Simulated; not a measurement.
## Co_B (−2) in a 54-atom cell of BP (F-43m)

Aim: the structure, spin and electronic states of Co_B in BP (F-43m) with charge −2. The model is a cell of 54 host atoms with 1 B taken out and 1 Co put in.

Calculated with an electronic-structure code; plane-wave PAW DFT, r2SCAN; relaxation and single points of a defect supercell at fixed charge in a uniform background.

## 1. Set-up

The cell holds 54 atoms: 26 B, 27 P and 1 Co. Its edges and angles: a = 9.623 Å, b = 9.623 Å, c = 9.623 Å, α = 60.0°, β = 60.0°, γ = 60.0°. It derives from BP (space group F-43m). Nearest the centre at fractional (0.667, 0.333, 0.667): Co47 at 0.00 Å, P22 at 1.96 Å, P40 at 1.96 Å, P24 at 1.96 Å, P28 at 1.96 Å, B41 at 3.21 Å, B35 at 3.21 Å, B29 at 3.21 Å. The cell carries charge −2.

Known beforehand: the electronic dielectric constant, 9.31, and the static one, 9.42, computed on the host (DFPT, PBEsol, on the r2SCAN cell), and a cell off the functional's own equilibrium shifts the ionic part.

The cell's shortest repeat is 9.6 Å.

The total moment is held at 2 μB.

## 2. Relaxation, r2SCAN

Random displacements of about 0.05 Å break the site symmetry at the start, so that the relaxation can reach a distorted minimum if there is one. Forces are taken on a 2×2×2 shifted mesh. The cell holds 2 electrons more than the neutral one, with a uniform background that keeps it neutral on the whole. The moment is locked at 2 μB to get this spin state; other moments, where tried, are runs of their own.

qm2_M2.relax/input.yaml reads:

```yaml
crystal:
  lattice:
    - [0.0, 6.80455623, 6.80455623]
    - [6.80455623, 0.0, 6.80455623]
    - [6.80455623, 6.80455623, 0.0]
  atoms:
    - { symbol: B, position: [0.0, 0.0, 0.0] }
    - { symbol: P, position: [0.25, 0.25, 0.25] }
    - { symbol: B, position: [0.0, 0.0, 0.33333333] }
    - { symbol: P, position: [0.25, 0.25, 0.58333333] }
    - { symbol: B, position: [0.0, 0.0, 0.66666667] }
    - { symbol: P, position: [0.25, 0.25, 0.91666667] }
    - { symbol: B, position: [0.0, 0.33333333, 0.0] }
    - { symbol: P, position: [0.25, 0.58333333, 0.25] }
    - { symbol: B, position: [0.0, 0.33333333, 0.33333333] }
    - { symbol: P, position: [0.25, 0.58333333, 0.58333333] }
    - { symbol: B, position: [0.0, 0.33333333, 0.66666667] }
    - { symbol: P, position: [0.25, 0.58333333, 0.91666667] }
    - { symbol: B, position: [0.0, 0.66666667, 0.0] }
    - { symbol: P, position: [0.25, 0.91666667, 0.25] }
    - { symbol: B, position: [0.0, 0.66666667, 0.33333333] }
    - { symbol: P, position: [0.25, 0.91666667, 0.58333333] }
    - { symbol: B, position: [0.0, 0.66666667, 0.66666667] }
    - { symbol: P, position: [0.25, 0.91666667, 0.91666667] }
    - { symbol: B, position: [0.33333333, 0.0, 0.0] }
    - { symbol: P, position: [0.58333333, 0.25, 0.25] }
    - { symbol: B, position: [0.33333333, 0.0, 0.33333333] }
    - { symbol: P, position: [0.58333333, 0.25, 0.58333333] }
    - { symbol: B, position: [0.33333333, 0.0, 0.66666667] }
    - { symbol: P, position: [0.58333333, 0.25, 0.91666667] }
    - { symbol: B, position: [0.33333333, 0.33333333, 0.0] }
    - { symbol: P, position: [0.58333333, 0.58333333, 0.25] }
    - { symbol: B, position: [0.33333333, 0.33333333, 0.33333333] }
    - { symbol: P, position: [0.58333333, 0.58333333, 0.58333333] }
    - { symbol: B, position: [0.33333333, 0.33333333, 0.66666667] }
    - { symbol: P, position: [0.58333333, 0.58333333, 0.91666667] }
    - { symbol: B, position: [0.33333333, 0.66666667, 0.0] }
    - { symbol: P, position: [0.58333333, 0.91666667, 0.25] }
    - { symbol: B, position: [0.33333333, 0.66666667, 0.33333333] }
    - { symbol: P, position: [0.58333333, 0.91666667, 0.58333333] }
    - { symbol: B, position: [0.33333333, 0.66666667, 0.66666667] }
    - { symbol: P, position: [0.58333333, 0.91666667, 0.91666667] }
    - { symbol: B, position: [0.66666667, 0.0, 0.0] }
    - { symbol: P, position: [0.91666667, 0.25, 0.25] }
    - { symbol: B, position: [0.66666667, 0.0, 0.33333333] }
    - { symbol: P, position: [0.91666667, 0.25, 0.58333333] }
    - { symbol: B, position: [0.66666667, 0.0, 0.66666667] }
    - { symbol: P, position: [0.91666667, 0.25, 0.91666667] }
    - { symbol: B, position: [0.66666667, 0.33333333, 0.0] }
    - { symbol: P, position: [0.91666667, 0.58333333, 0.25] }
    - { symbol: B, position: [0.66666667, 0.33333333, 0.33333333] }
    - { symbol: P, position: [0.91666667, 0.58333333, 0.58333333] }
    - { symbol: Co, position: [0.66666667, 0.33333333, 0.66666667], spin: 2.0 }
    - { symbol: P, position: [0.91666667, 0.58333333, 0.91666667] }
    - { symbol: B, position: [0.66666667, 0.66666667, 0.0] }
    - { symbol: P, position: [0.91666667, 0.91666667, 0.25] }
    - { symbol: B, position: [0.66666667, 0.66666667, 0.33333333] }
    - { symbol: P, position: [0.91666667, 0.91666667, 0.58333333] }
    - { symbol: B, position: [0.66666667, 0.66666667, 0.66666667] }
    - { symbol: P, position: [0.91666667, 0.91666667, 0.91666667] }
  host:
    repeats: [3, 3, 3]
    atoms:
      - { symbol: B, position: [0.0, 0.0, 0.0] }
      - { symbol: P, position: [0.75, 0.75, 0.75] }
total_charge: -2
basis:
  ecutwfc: 500
  xc_grid: 2
hamiltonian:
  xc: r2scan
  pseudopotentials: { kind: paw, paw: { folder: soft_1 } }
kpoints:
  mp_grid: { grid: [2, 2, 2], shift: [0.5, 0.5, 0.5] }
magnetization:
  spin_polarized: true
  initial_magnetization: 2
  spin_locking: { lock_magnetization: hard }
scf:
  occupations: { method: fixed }
  max_iter: 80
output:
  forces: true
  charged_corrections:
    epsilon: 9.31
    static_epsilon: 9.42
    defect_position: [0.666667, 0.333333, 0.666667]
relax:
  f_tol: 0.02
  max_steps: 80
  random_displacement: { amplitude: 0.05, seed: 3923 }
checkpoint:
  write: "../qm2_M2.relax.run"
  compress: false
  write_wavefunctions: true
  write_every: 100000
```

On the command line:

```bash
$ dft run input.yaml --threads 4 --pin off --max-ram 7536MiB --backend cpu --events-out ev --progress --plain --runs-dir out
```

Numbers of over 12 decimals in the logs are rounded to 6 here.

Log:

```text
[... repeated set-up lines and file paths are left out, and long positions are rounded to six places ...]
Warning: This run holds its total moment fixed (magnetization.spin_locking.lock_magnetization: hard) and mixes its density by anderson or broyden (scf.mixing.algorithm, typed or taken by auto). [...]
Engine: dft, aarch64-unknown-linux-gnu
Pseudopotentials: kind: paw
Pseudopotential: B, paw, valence charge 3, recommended cutoff 500 eV (meta_gga), soft_1/B.paw
Pseudopotential: P, paw, valence charge 5, recommended cutoff 500 eV (meta_gga), soft_1/P.paw
Pseudopotential: Co, paw, valence charge 17, recommended cutoff 500 eV (meta_gga), soft_1/Co.paw
Functional definition: r2SCAN
  parameter k0 = 0.174
  parameter k1 = 0.065
  parameter a1 = 4.9479
  exchange = r2scan_x(k0 = k0, k1 = k1, a1 = a1)
  correlation = r2scan_c
Crystal: 54 atoms, lattice volume = 630.129 Å³
Basis set: ecut = 500 eV, 16049 PW (Γ), exchange–correlation on 144×144×144 points (8 copies of the dense FFT grid, shifted against one another)
Bands: 171, of which v1, the nominal top of the filled ones, is band 116 counted from 1 (115 counted from 0)
Symmetry: 1 space group operations
k-points: 4 of 8 (time reversal used)
Non-local potential: B, projectors of the file, l = 0: 2, l = 1: 2, l = 2: 1
Non-local potential: P, projectors of the file, l = 0: 2, l = 1: 2, l = 2: 1
Non-local potential: Co, projectors of the file, l = 0: 3, l = 1: 2, l = 2: 3, l = 3: 1
PAW form: soft (Blöchl's): semilocal exchange-correlation on the pseudo side does not see the compensation charge
PAW frozen core: B, regenerated for the run's functional (the file was generated under x = pbe(κ = 0.804, μ = 0.219515), c = pbe(β = 0.066725))
PAW frozen core: P, regenerated for the run's functional (the file was generated under x = pbe(κ = 0.804, μ = 0.219515), c = pbe(β = 0.066725))
PAW frozen core: Co, regenerated for the run's functional (the file was generated under x = pbe(κ = 0.804, μ = 0.219515), c = pbe(β = 0.066725))
PAW one-centre angular grid: B, 302 points (default); XC on 223 of its mesh's 2233 points in the sphere
PAW one-centre angular grid: P, 302 points (default); XC on 160 Gauss nodes
PAW one-centre angular grid: Co, 590 points (default); XC on 160 Gauss nodes
Initial density: superposition of atomic densities (chi_scale 0.1, normalization cell)
Starting moments: Σ|m| = 2 μB on 1 of 54 sites
Initial wavefunctions: pseudopotential atomic-orbital guess
Functional: x = r2scan, c = r2scan; τ floored in thin density (d = 2e-4 eV/Å³)
SCF iter   1: F=—  HF=-29708.817078 eV  |F-HF|=—  |Δ(HF+E_count)|=         —  Δρ=4.45e-2 (↑4.45e-2 ↓4.34e-2)  dr2=4.84e1  dr2_τ=1.45e0  dr2_m=8.94e-1  M=2.000 μB ∫|m|=2.019 μB  β_m=1.20  ethr=3.10e-3  ⟨swp⟩=5.8  Hψ=4937  notcnv=0  defer=395
preconditioner: auto → Resta (q_TF=auto, 2.310 Å⁻¹)  ε∞=4.7  [insulator: Δε(μ)=0.133 eV  Ē_g=11.501 eV  n_scr=136 (ndim 8)  ℏωp=22.1 eV  f_vac=0.000  ε∞_Penn≈4.7]
spin=Collinear: Resta preconditioning applied to the charge; magnetization (m = ρ↑ − ρ↓) channel mixes plain (no charge-response kernel on spin).
SCF iter   2: F=—  HF=-29702.898701 eV  |F-HF|=—  |Δ(HF+E_count)|=    5.92e0  Δρ=2.94e-2 (↑2.94e-2 ↓2.93e-2)  dr2=2.25e1  dr2_τ=4.81e-2  dr2_m=3.01e-3  M=2.000 μB ∫|m|=2.090 μB  β_m=1.20  ethr=3.10e-3  ⟨swp⟩=2.1  Hψ=2400  notcnv=0  defer=408  κ⁻¹=1.0e0(r=1)
SCF iter   3: F=—  HF=-29700.160285 eV  |F-HF|=—  |Δ(HF+E_count)|=    2.74e0  Δρ=1.33e-2 (↑1.33e-2 ↓1.24e-2)  dr2=3.55e0  dr2_τ=1.42e-2  dr2_m=1.40e-2  M=2.000 μB ∫|m|=2.188 μB  β_m=1.20  ethr=3.10e-3  ⟨swp⟩=2.8  Hψ=1956  notcnv=0  defer=413  κ⁻¹=1.6e-1(r=2)
SCF iter   4: F=—  HF=-29700.057425 eV  |F-HF|=—  |Δ(HF+E_count)|=   1.03e-1  Δρ=1.10e-2 (↑6.90e-3 ↓1.10e-2)  dr2=1.88e0  dr2_τ=4.46e-3  dr2_m=5.09e-2  M=2.000 μB ∫|m|=2.104 μB  β_m=1.20  ethr=1.53e-3  ⟨swp⟩=2.4  Hψ=2391  notcnv=0  defer=414  κ⁻¹=9.9e-2(r=3)
SCF iter   5: F=—  HF=-29699.944770 eV  |F-HF|=—  |Δ(HF+E_count)|=   1.13e-1  Δρ=4.42e-3 (↑4.30e-3 ↓4.42e-3)  dr2=4.98e-1  dr2_τ=1.42e-3  dr2_m=1.63e-3  M=2.000 μB ∫|m|=2.141 μB  β_m=1.20  ethr=8.11e-4  ⟨swp⟩=2.4  Hψ=1148  notcnv=0  defer=421  κ⁻¹=7.1e-3(r=4)
SCF iter   6: F=—  HF=-29699.967669 eV  |F-HF|=—  |Δ(HF+E_count)|=   2.29e-2  Δρ=1.43e-3 (↑1.43e-3 ↓1.05e-3)  dr2=2.97e-2  dr2_τ=3.19e-4  dr2_m=1.02e-3  M=2.000 μB ∫|m|=2.124 μB  β_m=1.20  ethr=2.15e-4  ⟨swp⟩=3.0  Hψ=2379  notcnv=0  defer=422  κ⁻¹=1.4e-3(r=5)
SCF iter   7: F=—  HF=-29699.973311 eV  |F-HF|=—  |Δ(HF+E_count)|=   5.64e-3  Δρ=7.41e-4 (↑7.41e-4 ↓7.31e-4)  dr2=7.75e-3  dr2_τ=1.94e-4  dr2_m=8.11e-6  M=2.000 μB ∫|m|=2.121 μB  β_m=1.20  ethr=1.28e-5  ⟨swp⟩=3.5  Hψ=1909  notcnv=0  defer=424  κ⁻¹=5.9e-5(r=6)
SCF iter   8: F=—  HF=-29699.978613 eV  |F-HF|=—  |Δ(HF+E_count)|=   5.30e-3  Δρ=2.25e-4 (↑2.25e-4 ↓2.08e-4)  dr2=5.41e-4  dr2_τ=1.15e-5  dr2_m=2.09e-5  M=2.000 μB ∫|m|=2.121 μB  β_m=1.20  ethr=3.34e-6  ⟨swp⟩=2.0  Hψ=1934  notcnv=0  defer=424  κ⁻¹=1.0e-5(r=7)
SCF iter   9: F=—  HF=-29699.979246 eV  |F-HF|=—  |Δ(HF+E_count)|=   6.33e-4  Δρ=7.85e-5 (↑7.85e-5 ↓7.69e-5)  dr2=1.32e-4  dr2_τ=7.16e-7  dr2_m=1.05e-6  M=2.000 μB ∫|m|=2.118 μB  β_m=1.20  ethr=2.33e-7  ⟨swp⟩=2.0  Hψ=1918  notcnv=0  defer=424  κ⁻¹=2.7e-6(r=8)
SCF iter  10: F=—  HF=-29699.979396 eV  |F-HF|=—  |Δ(HF+E_count)|=   1.50e-4  Δρ=8.44e-5 (↑2.34e-5 ↓8.44e-5)  dr2=6.92e-5  dr2_τ=2.85e-7  dr2_m=7.41e-6  M=2.000 μB ∫|m|=2.115 μB  β_m=1.20  ethr=5.70e-8  ⟨swp⟩=2.5  Hψ=1922  notcnv=0  defer=424  κ⁻¹=5.6e-7(r=8)
SCF iter  11: F=—  HF=-29699.979402 eV  |F-HF|=—  |Δ(HF+E_count)|=   6.10e-6  Δρ=2.85e-5 (↑1.04e-5 ↓2.85e-5)  dr2=9.23e-6  dr2_τ=8.27e-8  dr2_m=8.45e-7  M=2.000 μB ∫|m|=2.116 μB  β_m=1.20  ethr=4.31e-9  ⟨swp⟩=3.6  Hψ=3950  notcnv=0  κ⁻¹=2.8e-7(r=8)
SCF iter  12: F=-29699.979411 eV  HF=-29699.979409 eV  |F-HF|=2.68e-6  |Δ(HF+E_count)|=   6.51e-6  Δρ=1.80e-5 (↑6.31e-6 ↓1.80e-5)  dr2=3.62e-6  dr2_τ=2.30e-8  dr2_m=2.58e-7  M=2.000 μB ∫|m|=2.116 μB  ethr=3.98e-9  ⟨swp⟩=4.9  Hψ=3522  notcnv=0
SCF 1 converged in 12 iterations: F = -29699.979411 eV  dr2 = 3.62e-6
  greatest PAW one-centre occupation: 1.002 electrons in one spin orbital (limit 2), on the Co atom at site 46 (counted from 0), in its partial waves of l = 1
relax step   1: F+E_penalty+E_count = -29699.97941119 eV  Δ(F+E_penalty+E_count) = +0.000e0 eV  max|allowed force component| = 2.756e0 eV/Å  Δτ_max = 0.0000 Å  (12 SCF iters, dr2 threshold 1.00e-5 eV, accepted)
[... the SCF cycles and remarks between the steps are left out from here to the last step ...]
[...]
SCF iter   5: F=—  HF=-29701.922773 eV  |F-HF|=—  |Δ(HF+E_count)|=   3.89e-4  Δρ=1.27e-4 (↑1.14e-4 ↓1.27e-4)  dr2=1.65e-4  dr2_τ=1.49e-6  dr2_m=9.43e-6  M=2.000 μB ∫|m|=2.287 μB  β_m=1.20  ethr=6.64e-7  ⟨swp⟩=2.0  Hψ=1924  notcnv=0  defer=418  κ⁻¹=5.0e-3(r=4)
SCF iter   6: F=—  HF=-29701.922900 eV  |F-HF|=—  |Δ(HF+E_count)|=   1.27e-4  Δρ=5.18e-5 (↑4.68e-5 ↓5.18e-5)  dr2=3.52e-5  dr2_τ=2.22e-7  dr2_m=3.74e-7  M=2.000 μB ∫|m|=2.288 μB  β_m=1.20  ethr=7.10e-8  ⟨swp⟩=3.0  Hψ=1938  notcnv=0  defer=413  κ⁻¹=2.3e-4(r=5)
SCF iter   7: F=—  HF=-29701.922709 eV  |F-HF|=—  |Δ(HF+E_count)|=   1.91e-4  Δρ=2.27e-5 (↑2.01e-5 ↓2.27e-5)  dr2=9.24e-6  dr2_τ=3.77e-8  dr2_m=1.50e-7  M=2.000 μB ∫|m|=2.289 μB  β_m=1.20  ethr=1.52e-8  ⟨swp⟩=3.0  Hψ=1934  notcnv=0  defer=408  κ⁻¹=4.5e-5(r=6)
SCF iter   8: F=—  HF=-29701.922717 eV  |F-HF|=—  |Δ(HF+E_count)|=   7.41e-6  Δρ=1.05e-5 (↑9.88e-6 ↓1.05e-5)  dr2=1.35e-6  dr2_τ=9.30e-9  dr2_m=5.92e-8  M=2.000 μB ∫|m|=2.289 μB  β_m=1.20  ethr=3.98e-9  ⟨swp⟩=2.9  Hψ=1933  notcnv=0  defer=408  κ⁻¹=2.2e-5(r=7)
SCF iter   9: F=—  HF=-29701.922718 eV  |F-HF|=—  |Δ(HF+E_count)|=   1.49e-6  Δρ=7.55e-6 (↑6.19e-6 ↓7.55e-6)  dr2=8.18e-7  dr2_τ=4.55e-9  dr2_m=1.18e-8  M=2.000 μB ∫|m|=2.289 μB  β_m=1.20  ethr=5.81e-10  ⟨swp⟩=2.6  Hψ=1932  notcnv=0  defer=408  κ⁻¹=4.8e-6(r=8)
SCF iter  10: F=-29701.922719 eV  HF=-29701.922719 eV  |F-HF|=5.54e-8  |Δ(HF+E_count)|=   9.50e-7  Δρ=2.15e-6 (↑1.91e-6 ↓2.15e-6)  dr2=6.83e-8  dr2_τ=4.21e-10  dr2_m=3.08e-9  M=2.000 μB ∫|m|=2.289 μB  ethr=4.31e-11  ⟨swp⟩=3.9  Hψ=5238  notcnv=0
SCF 6 converged in 10 iterations: F = -29701.922719 eV  dr2 = 6.83e-8
relax step   6: F+E_penalty+E_count = -29701.92271935 eV  Δ(F+E_penalty+E_count) = -3.024e-4 eV  max|allowed force component| = 6.528e-3 eV/Å  Δτ_max = 0.0026 Å  (10 SCF iters, accepted)
NSCF: frozen V_eff on 4 k-points
the band table was solved once a step of the walk had ended and its energy, with any forces and stress, was formed, with the checks that follow a solve (7892 applications of the Hamiltonian). They found nothing against the state; [...]
iter 1 solved again at ethr=2.95e-11 eV; its pass at ethr=3.10e-3 eV (dr2=6.84e-8 eV) is discarded
SCF iter   1: F=—  HF=-29701.922719 eV  |F-HF|=—  |Δ(HF+E_count)|=         —  Δρ=2.15e-6 (↑1.91e-6 ↓2.15e-6)  dr2=6.82e-8  dr2_τ=4.21e-10  dr2_m=3.09e-9  M=2.000 μB ∫|m|=2.289 μB  β_m=1.20  ethr=2.95e-11  ⟨swp⟩=1.0  Hψ=3808  notcnv=0
SCF iter   2: F=-29701.922719 eV  HF=-29701.922719 eV  |F-HF|=3.89e-8  |Δ(HF+E_count)|=   3.07e-8  Δρ=1.69e-6 (↑1.54e-6 ↓1.69e-6)  dr2=4.62e-8  dr2_τ=2.01e-10  dr2_m=2.09e-10  M=2.000 μB ∫|m|=2.289 μB  ethr=2.94e-11  ⟨swp⟩=4.0  Hψ=3301  notcnv=0
SCF 7 converged in 2 iterations: F = -29701.922719 eV  dr2 = 4.62e-8
NSCF: frozen V_eff on 4 k-points
the band table was solved once a step of the walk had ended and its energy, with any forces and stress, was formed, with the checks that follow a solve (5084 applications of the Hamiltonian). They found nothing against the state; [...]
SCF converged after 2 iterations
Stability not checked: this state was not tested for a lower state beside it, because the mixer in use, unlike msr1, does not test its closes by its own steps (another_mixer; see scf.mixing.algorithm and scf.lower_state_search)
Magnetization: 2.0000 μB (117.0000 up, 115.0000 down)
Absolute magnetization: 2.2916 μB (∫|ρ↑−ρ↓|, with the PAW one-centre terms)
Spin contamination: 0.1739 ħ² per cell (⟨S²⟩ above its minimum at these occupations)
Per-site moments (μB) at R_I (Å): [(-0.000372332, 0.810750), (0.00709639, 0.796488), (-0.0010976, 0.811159), [... 51 left out ...]
Free energy (F): -29701.922719 eV
Harris-Foulkes:  -29701.922719 eV  (|F-HF|=3.89e-8)
Internal energy: -29701.922719 eV  (E = F + TS)
E sigma→0 (E₀):  -29701.922719 eV
Fermi energy:    11.103511 (↑ 10.720374, ↓ 11.103511) eV
--- Per-component energies (eV) ---
  E_band       = 158.101736
  E_kinetic    = 3555.513665
  E_local      = -6730.670289  (includes V_loc(G=0)·N_el)
  E_nonlocal   = 1490.850897
  E_hartree    = 2816.942246
  E_xc         = -2822.862516
  E_vxc        = -3069.861486  (∫ρ·V_xc dr)
  E_paw        = -18942.741607  (= ΣΔE_a)
  E_vpaw       = -865.130094  (= ΣTr[D̂ρ^β])
  E_aug_tail   = -0.000069  (compensation charges beyond the density's cutoff)
  E_vtau       = 143.522818  (kinetic-family band-sum trace: ∫τ·v_τ [+ j·A + Jᵃ·Aᵃ] dr)
  E_ewald      = -9065.727602
  E_core_change = -3.227444  (= ΣΔE_core)
  E_smearing   = -0.000000  (= −TS)
  E_closure    = 0.000000  (closes the sum)
  E_deformation_potential = -33.044639  (in the stress; not in F)
  Σ components = -29701.922719   (vs F -29701.922719, Δ=0.00e0)
--- Forces (eV/Å), atoms counted from 1 ---
  atom   1  B      0.00197005    -0.00214037    -0.00060287
  atom   2  P      0.00098611    -0.00286415     0.00114125
  [... 19 atoms left out ...]
  atom  22  P      0.00133946     0.00167802     0.00372620
  [... 1 atom left out ...]
  atom  24  P     -0.00002668     0.00374608    -0.00016550
  atom  25  B     -0.00084610    -0.00334865    -0.00300947
  [... 2 atoms left out ...]
  atom  28  P     -0.00162960     0.00173630     0.00174902
  atom  29  B      0.00204810     0.00109619     0.00020217
  [... 5 atoms left out ...]
  atom  35  B      0.00108406    -0.00247134    -0.00258951
  [... 4 atoms left out ...]
  atom  40  P      0.00419787    -0.00590749    -0.00014591
  atom  41  B     -0.00155311     0.00102272    -0.00156107
  [... 3 atoms left out ...]
  atom  45  B      0.00052746    -0.00009388    -0.00083730
  [... 1 atom left out ...]
  atom  47  Co     0.00217769    -0.00208413    -0.00585253
  [... 7 atoms left out ...]
  max |Σ_I F_I| component: 3.10e-3 eV/Å
--- Charged-cell corrections in eV (Makov–Payne, q = -2.000 e, ε = 9.420) ---
  F (periodic)     = -29701.922719  (uncorrected; the corrections below are reported, never added to it)
  E_corr1          = +1.029977  (monopole, q²α_M/2εL)
  F Makov-Payne    = -29700.892743  (F + E_corr1; no measured alignment; for a localised charge, not one spread in a band: unchecked)
  no potential alignment in this run, which stands beside a crystal: run the host's input off dft write-host-input, and read the two finished runs by dft place-levels (neither reads a slab, a wire or a sheet, whose cell leaves a vacuum)
--- Band table (eV; the first three rows and the last of 8) ---
  k-point 0 ↑: bands = ["-88.5059", "-50.4986", "-50.3813", "-50.3808", [... 163 left out ...] "15.8820", "15.9562", "16.0025", "16.0033"]
  k-point 1 ↑: bands = ["-88.5059", "-50.4986", "-50.3813", "-50.3808", [... 163 left out ...] "15.7865", "15.9849", "16.0098", "16.0253"]
  [... further k-points left out ...]
--- Relaxed structure (6 steps of the walk, 5 accepted, 0 SCFs on fresh bases) ---
  F+E_penalty+E_count = -29701.92271935 eV   max|allowed force component| = 6.528e-3 eV/Å
  atoms:
    - { symbol: B, position: [-0.000280, -0.000399, -0.000283] }
    - { symbol: P, position: [0.249168, 0.250142, 0.249114] }
    [... 19 atoms left out ...]
    - { symbol: P, position: [0.580566, 0.246912, 0.580612] }
    [... 1 atom left out ...]
    - { symbol: P, position: [0.578330, 0.244687, 0.930352] }
    - { symbol: B, position: [0.332586, 0.331432, 0.003374] }
    [... 2 atoms left out ...]
    - { symbol: P, position: [0.578288, 0.596775, 0.578348] }
    - { symbol: B, position: [0.333870, 0.331300, 0.664995] }
    [... 5 atoms left out ...]
    - { symbol: B, position: [0.332567, 0.669690, 0.665111] }
    [... 4 atoms left out ...]
    - { symbol: P, position: [0.930689, 0.244532, 0.578270] }
    - { symbol: B, position: [0.664968, 0.000209, 0.665007] }
    [... 3 atoms left out ...]
    - { symbol: B, position: [0.664969, 0.331313, 0.333884] }
    [... 1 atom left out ...]
    - { symbol: Co, position: [0.668647, 0.334714, 0.668272] }
    [... 7 atoms left out ...]
```

The job ended after 7.5 min (4 threads of Arm Neoverse V1, shared host; peak memory 3.7 GiB; 29 min of CPU time).

Relaxation path:

| step | energy less that of the first step (eV) | largest force component (eV/Å) |
| --- | --- | --- |
| 1 | 0.0000 | 2.7555 |
| 2 | -1.6258 | 0.7888 |
| 3 | -1.9345 | 0.1490 |
| 4 | -1.9430 | 0.0312 |
| 5 | -1.9360 | 0.1487 |
| 6 | -1.9433 | 0.0065 |

Relaxation step 5 was tried and not accepted.

The atoms that moved most (Å, from the sites as typed, ahead of the random displacement, the mean shift of all atoms taken out):

| atom | dx | dy | dz | length |
| --- | --- | --- | --- | --- |
| P40 | -0.069 | 0.062 | 0.061 | 0.111 |
| P28 | 0.060 | -0.068 | 0.060 | 0.109 |
| P24 | 0.060 | 0.060 | -0.067 | 0.108 |
| P22 | -0.037 | -0.037 | -0.037 | 0.064 |
| Co47 | 0.023 | 0.025 | 0.026 | 0.043 |
| B11 | -0.022 | 0.014 | 0.014 | 0.029 |
| B53 | 0.014 | -0.022 | 0.014 | 0.029 |
| B43 | 0.014 | 0.013 | -0.022 | 0.029 |

The largest force component ends at 0.0065 eV/Å, within the tolerance of 0.02 eV/Å. The energy fell by 1.94 eV, counted from the randomly displaced start.

Neighbours of Co47 at the end:

| atom | distance (Å) |
| --- | --- |
| P40 | 2.059 |
| P28 | 2.060 |
| P24 | 2.060 |
| P22 | 2.071 |
| B11 | 3.192 |
| B53 | 3.193 |
| B43 | 3.193 |
| B9 | 3.226 |
| B5 | 3.227 |
| B51 | 3.227 |
| B37 | 3.228 |
| B35 | 3.229 |
| B25 | 3.230 |
| B45 | 3.252 |
| B41 | 3.253 |
| B29 | 3.254 |

(Continued in part 2 of 2.)

[Logs are printed without paths, hosts, clocks, repeated set-up lines and the standing remarks that a program may print on its own settings, such as how far it seeks lower states.]

[Hosts, paths, dates, database ids (printed as entryN), source tags and the programs' standing remarks are cut or masked in the printed files.]

[A defect's name tells the site on which it was built; relaxed atoms can leave that site.]

[For some hosts the program warned that the k-mesh of the response run may be too coarse for force constants and the static dielectric constant; such warnings are not shown here.]
